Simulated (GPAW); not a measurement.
# Optical response of BeSe

Aim: the dielectric function of BeSe, and the optical constants that follow from it. The cell comes from an older database entry, whose edges can differ from later determinations, mostly by under a per cent.

Calculated with GPAW 26.7.0; DFT, PBE, plane-wave PAW (GPAW data sets), scalar-relativistic, RPA, optical limit.

The database entry behind the starting cell differs from later determinations by our own check (about 1.3 % short), so it need not match the best structure at ambient conditions.

## Step 1: The starting structure

It takes space group F-43m (No. 216, cubic). The conventional cell has a = 5.070 Å, b = 5.070 Å, c = 5.070 Å, α = 90.00°, β = 90.00°, γ = 90.00°. Nearest to Se lie 4 Be at 2.20 Å. Nearest to Be lie 4 Se at 2.20 Å. Farther neighbours and most contacts between anions are not listed.

## Step 2: Ground state

The self-consistent density comes first; it also tells whether there is a gap, which decides the occupations and the need for a Drude term.

This step: DFT, PBE, plane-wave PAW (GPAW data sets), scalar-relativistic, ground state (GPAW 26.7.0).

Contents of gs.py:

```python
from ase import Atoms
from ase.dft.bandgap import bandgap
from gpaw import GPAW, PW, FermiDirac

atoms = Atoms(['Se', 'Be'],
              cell=[[0.000000000000, 2.535000000000, 2.535000000000],
                    [2.535000000000, 0.000000000000, 2.535000000000],
                    [2.535000000000, 2.535000000000, 0.000000000000]],
              scaled_positions=[[0.750000000000, 0.750000000000, 0.750000000000],
                                [0.000000000000, 0.000000000000, 0.000000000000]],
              pbc=[True, True, True])
atoms.calc = GPAW(mode=PW(500), xc='PBE', kpts={'size': (8, 8, 8), 'gamma': True},
                  occupations=FermiDirac(0.05), maxiter=150, txt='gs.txt')
print('energy (eV)', atoms.get_potential_energy())
print('Fermi level (eV)', atoms.calc.get_fermi_level())
print('valence electrons', atoms.calc.get_number_of_electrons())
print('gap (eV)', bandgap(atoms.calc, output=None)[0])
print('direct gap (eV)', bandgap(atoms.calc, direct=True, output=None)[0])
atoms.calc.write('gs.gpw')
```

Started as:

```console
> OMP_NUM_THREADS=1 python gs.py
```

Numbers of over 12 decimals in the logs are rounded to 6 here.

What it wrote:

```text
__  _  _
 | _ |_)|_||  |
 |__||  | ||/\| - 26.7.0

Versions:
  Python: 3.12.14
  ASE:    3.29.0
  Numpy:  2.5.5
  Scipy:  1.18.1
  Libxc:  7.0.0

Input parameters:
  mode=PW(ecut=500.0),
  kpts=MonkhorstPack(size=(8, 8, 8), gamma=True),
  maxiter=150,
  occupations=Occupations(name='fermi-dirac', width=0.05, fixmagmom=False),
  xc=XC(name='PBE')

Diagonalizing LCAO Hamiltonian
Converting LCAO to pw mode

                   Se

       Be

Atoms  # Å, Bohr magnetons
|   | symbol |        x |        y |        z |    initial magnetic moments |
| 0 |     Se | 3.802500 | 3.802500 | 3.802500 | ( 0.0000,  0.0000,  0.0000) |
| 1 |     Be | 0.000000 | 0.000000 | 0.000000 | ( 0.0000,  0.0000,  0.0000) |

Unit cell  # Å
| periodic |        x |        y |        z |  lengths |    angles |
|      yes | 0.000000 | 2.535000 | 2.535000 | 3.585031 | 60.000000 |
|      yes | 2.535000 | 0.000000 | 2.535000 | 3.585031 | 60.000000 |
|      yes | 2.535000 | 2.535000 | 0.000000 | 3.585031 | 60.000000 |

Number of symmetries: 24
Symmetry operations  # r_c * U_cc + t_c -> r_c
|    | kind |            matrix            |
|  0 |  E   |  1, 0, 0,  0, 1, 0,  0, 0, 1 |
|  1 |  σ   |  1, 0, 0,  0, 0, 1,  0, 1, 0 |
|  2 |  σ   |  1, 0,-1,  0, 1,-1,  0, 0,-1 |
|  3 |  C3  |  1, 0,-1,  0, 0,-1,  0, 1,-1 |
|  4 |  C3  |  1,-1, 0,  0,-1, 1,  0,-1, 0 |
|  5 |  σ   |  1,-1, 0,  0,-1, 0,  0,-1, 1 |
|  6 |  σ   |  0, 1, 0,  1, 0, 0,  0, 0, 1 |
|  7 |  C3  |  0, 1, 0,  0, 0, 1,  1, 0, 0 |
|  8 |  C2  |  0, 1,-1,  1, 0,-1,  0, 0,-1 |
|  9 |  S4  |  0, 1,-1,  0, 0,-1,  1, 0,-1 |
| 10 |  C3  |  0, 0, 1,  1, 0, 0,  0, 1, 0 |
| 11 |  σ   |  0, 0, 1,  0, 1, 0,  1, 0, 0 |
| 12 |  S4  |  0, 0,-1,  1, 0,-1,  0, 1,-1 |
| 13 |  C3  |  0, 0,-1,  0, 1,-1,  1, 0,-1 |
| 14 |  S4  |  0,-1, 1,  1,-1, 0,  0,-1, 0 |
| 15 |  C2  |  0,-1, 1,  0,-1, 0,  1,-1, 0 |
| 16 |  C3  |  0,-1, 0,  1,-1, 0,  0,-1, 1 |
| 17 |  S4  |  0,-1, 0,  0,-1, 1,  1,-1, 0 |
| 18 |  S4  | -1, 1, 0, -1, 0, 1, -1, 0, 0 |
| 19 |  C3  | -1, 1, 0, -1, 0, 0, -1, 0, 1 |
| 20 |  C3  | -1, 0, 1, -1, 1, 0, -1, 0, 0 |
| 21 |  S4  | -1, 0, 1, -1, 0, 0, -1, 1, 0 |
| 22 |  σ   | -1, 0, 0, -1, 1, 0, -1, 0, 1 |
| 23 |  C2  | -1, 0, 0, -1, 0, 1, -1, 1, 0 |

BZ-sampling:
  Number of BZ points: 512
  Number of IBZ points: 29

  Monkhorst-Pack size: [8, 8, 8]
  Monkhorst-Pack shift: [0.0625, 0.0625, 0.0625]

K-points  # in reciprocal-cell coordinates
|     |                                coordinates |     weight |
|   0 | (  0.00000000,   0.00000000,   0.00000000) | 0.00195312 |
|   1 | (  0.12500000,   0.12500000,   0.00000000) | 0.01171875 |
|   2 | (  0.12500000,   0.12500000,   0.12500000) | 0.01562500 |
|   3 | (  0.25000000,   0.12500000,   0.12500000) | 0.02343750 |
|   4 | (  0.25000000,   0.25000000,   0.00000000) | 0.01171875 |
|   5 | (  0.25000000,   0.25000000,   0.12500000) | 0.04687500 |
|   6 | (  0.25000000,   0.25000000,   0.25000000) | 0.01562500 |
|   7 | (  0.37500000,   0.25000000,  -0.37500000) | 0.04687500 |
|   8 | (  0.37500000,   0.25000000,   0.12500000) | 0.04687500 |
|   9 | (  0.37500000,   0.25000000,   0.25000000) | 0.04687500 |
| ... |                                            |            |
|  28 | (  0.50000000,   0.50000000,   0.50000000) | 0.00781250 |

Plane wave coefficients: 869
Cutoff: 500.0 eV

Spin-components: 1 (collinear spins)
Bands:           8
Projectors:      8
Spin-degeneracy: 2
Datatype:        complex128

Parallelization:
  kpt:    1
  domain: 1
  band:   1

Density:
  Valence electrons: 8.0
  Components: 1
  Grid points: [20 20 20]
  Charge: 0.0  # |e|

Potential:
  Grid points: [20 20 20]

species:
  Se:
    name:    Selenium
    id:
    Z:       34.0
    valence: 6
    core:    28
    charge:  0.0  # [|e|]
    compensation charges:
      type: gauss
      rc: 0.27  # [Å]
      lmax: 2
    cutoffs:
      filter: 1.77  # [Å]
      core: 2.67  # [Å]
    projectors
    | kind |    occ | energy [eV] | rcut [Å] |
    |   4s |  2.000 |     -17.277 |    0.847 |
    |   4p |  4.000 |      -6.512 |    1.005 |
    |    s |        |       9.935 |    0.847 |
    |    p |        |      20.699 |    1.005 |
    |    d |        |       0.000 |    0.847 |

    Using partial waves for Se as LCAO basis

  Be:
    name:    Beryllium
    id:
    Z:       4.0
    valence: 2
    core:    2
    charge:  0.0  # [|e|]
    compensation charges:
      type: gauss
      rc: 0.25  # [Å]
      lmax: 2
    cutoffs:
      filter: 1.42  # [Å]
      core: 1.77  # [Å]
    projectors
    | kind |    occ | energy [eV] | rcut [Å] |
    |   2s |  2.000 |      -5.610 |    0.794 |
    |   2p |  0.000 |      -2.018 |    0.794 |
    |    s |        |      21.602 |    0.794 |

    Using partial waves for Be as LCAO basis

Reference energy: -66501.717104  # eV

eigensolver:
  PPCG
  Converge bands: occupied
  niter=2

density mixing:
  MSR1-Mixer
  Pratt-step length: 0.05
  Maximum mixing coefficient: 0.75
  Old densities: 10
  SVD Regularization: 0.005
  Good broyden scale: 1.0
  Trust region scale: 1.0
  Backstep threshold: 4.0
  History deletion threshold: 6.0
  Fourier metric: weight=20.0, sigma=0.015

occupation numbers:
  Fermi-Dirac:
    width: 0.0500  # eV

poisson solver:
  ecut: 4000.0  # eV

xc functional:
  name: PBE with 2 nearest neighbor stencil

convergence criteria:
- Maximum [total energy] change in last 3 cyles: 0.0005 eV / valence electron
- Maximum integral of absolute [dens]ity change: 0.0001 electrons / valence electron
- Maximum integral of absolute [eigenst]ate change: 4e-08 eV^2 / valence electron
maximum number of iterations: 150

SCF iterations
|iter     |      energy | eigst |  dens |
|iter:   1||   -8.850536 | -0.27 |       |
|iter:   2||   -8.837686 | -2.47 | -0.96 |
|iter:   3||   -8.743775 | -2.12 | -0.98 |
|iter:   4||   -8.744864 | -3.00 | -1.57 |
|iter:   5||   -8.745142c| -4.42 | -2.17 |
|iter:   6||   -8.745145c| -5.98 | -3.52 |
|iter:   7||   -8.745145c| -7.16 | -3.96 |
|iter:   8||   -8.745145c| -8.20c| -4.36c|

Converged in 8 steps
SCF loop duration: 2.369 s (0.296 s/step)
Energy contributions relative to reference atoms: (reference = -66501.717104)

Energy contributions:
  Kinetic:          17.449434
  Coulomb:         -15.451350
  Zero:             -0.079843
  External:          0.000000
  Xc:              -10.663386
  Entropy:          -0.000000
  Spinorbit:         0.000000
  ----------------------------
  Free energy:      -8.745145
  Extrapolated:     -8.745145

dipole moment: (-1.237951, -1.237951, -1.237951)  # |e|*Ang

Fermi level: 6.703
Eigenvalues  # (at kpt = [0.000, 0.000, 0.000])
| band index |      eig [eV] | occ [0-2] |
|          0 |        -8.692 |     2.000 |
|          1 |         5.399 |     2.000 |
|          2 |         5.399 |     2.000 |
|          3 |         5.399 |     2.000 |
|          4 |        10.099 |     0.000 |
|          5 |        10.407 |     0.000 |
|          6 |        10.407 |     0.000 |
|          7 |        10.407 |     0.000 |

Gap: 2.527 eV
Transition (v -> c):
  (s=0, k=0, n=3, [0.00, 0.00, 0.00]) -> (s=0, k=24, n=4, [0.50, 0.50, 0.00])
Direct/indirect transitions are different
Direct gap: 4.700 eV
Transition at: (s=0, k=0, n=3, [0.00, 0.00, 0.00])

--- standard output ---
energy (eV) -8.745145
Fermi level (eV) 6.703141
valence electrons 8.0
gap (eV) 2.527012
direct gap (eV) 4.700189
```

Elapsed: 3.5 s, on 1 thread of Arm Neoverse V2, shared host; peak memory 0.13 GiB.

Read-outs, printed or worked out from the files:

- energy: -8.745 eV
- Fermi energy: 6.703 eV
- gap on the k-mesh: 2.527 eV
- direct gap on the mesh: 4.700 eV
- electrons: 8

There is a gap, 2.53 eV on this mesh (points off the mesh can give less), so no carriers' term is needed.

## Step 3: Bands for the response

The response needs many more empty bands than the density does.

This step: DFT, PBE, plane-wave PAW (GPAW data sets), scalar-relativistic, bands at fixed density (GPAW 26.7.0).

Contents of nscf.py:

```python
from ase.dft.bandgap import bandgap
from gpaw import GPAW, FermiDirac

calc = GPAW('gs.gpw').fixed_density(kpts={'size': (12, 12, 12), 'gamma': True}, nbands=28, convergence={'bands': 22},
                                    occupations=FermiDirac(0.001), txt='nscf.txt')
print('gap (eV)', bandgap(calc, output=None)[0])
print('direct gap (eV)', bandgap(calc, direct=True, output=None)[0])
print('top band over the Fermi level (eV)', min(calc.get_eigenvalues(kpt=k)[21] for k in range(len(calc.get_ibz_k_points()))) - calc.get_fermi_level())
calc.write('full.gpw', mode='all')
```

Started as:

```console
> OMP_NUM_THREADS=1 python nscf.py
```

What it wrote:

```text
Diagonalizing LCAO Hamiltonian
Converting LCAO to pw mode
convergence criteria:
- Maximum integral of absolute [eigenst]ate change: 4e-08 eV^2 / valence electron
maximum number of iterations: 150

SCF iterations
|iter     |      energy | eigst |  dens |
|iter:   1||             | +3.32 |       |
|iter:   2||             | +1.66 |       |
|iter:   3||             | -0.53 |       |
|iter:   4||             | -2.04 |       |
|iter:   5||             | -3.70 |       |
|iter:   6||             | -4.96 |       |
|iter:   7||             | -6.49 |       |
|iter:   8||             | -7.40c|       |
SCF steps: 8
  __  _  _
 | _ |_)|_||  |
 |__||  | ||/\| - 26.7.0

Versions:
  Python: 3.12.14
  ASE:    3.29.0
  Numpy:  2.5.5
  Scipy:  1.18.1
  Libxc:  7.0.0

Input parameters:
  mode=PW(ecut=500.0),
  convergence={'bands': 22},
  gpts=array([20, 20, 20]),
  kpts=MonkhorstPack(size=(12, 12, 12), gamma=True),
  maxiter=150,
  nbands=28,
  occupations=Occupations(name='fermi-dirac', width=0.001, fixmagmom=False),
  parallel={},
  xc=XC(name='PBE')

--- standard output ---
gap (eV) 2.527012
direct gap (eV) 4.700189
top band over the Fermi level (eV) 27.259848
```

Run time: 19 s. Hardware: 1 thread; peak memory 0.17 GiB.

(Part 1 of 2 ends here.)

[Machine, clock and banner lines and Python warnings are left out of the logs.]

[Logs are printed without paths, hosts, clocks, repeated set-up lines and the standing remarks that a program may print on its own settings, such as how far it seeks lower states.]

[Hosts, paths, dates, database ids (printed as entryN), source tags and the programs' standing remarks are cut or masked in the printed files.]
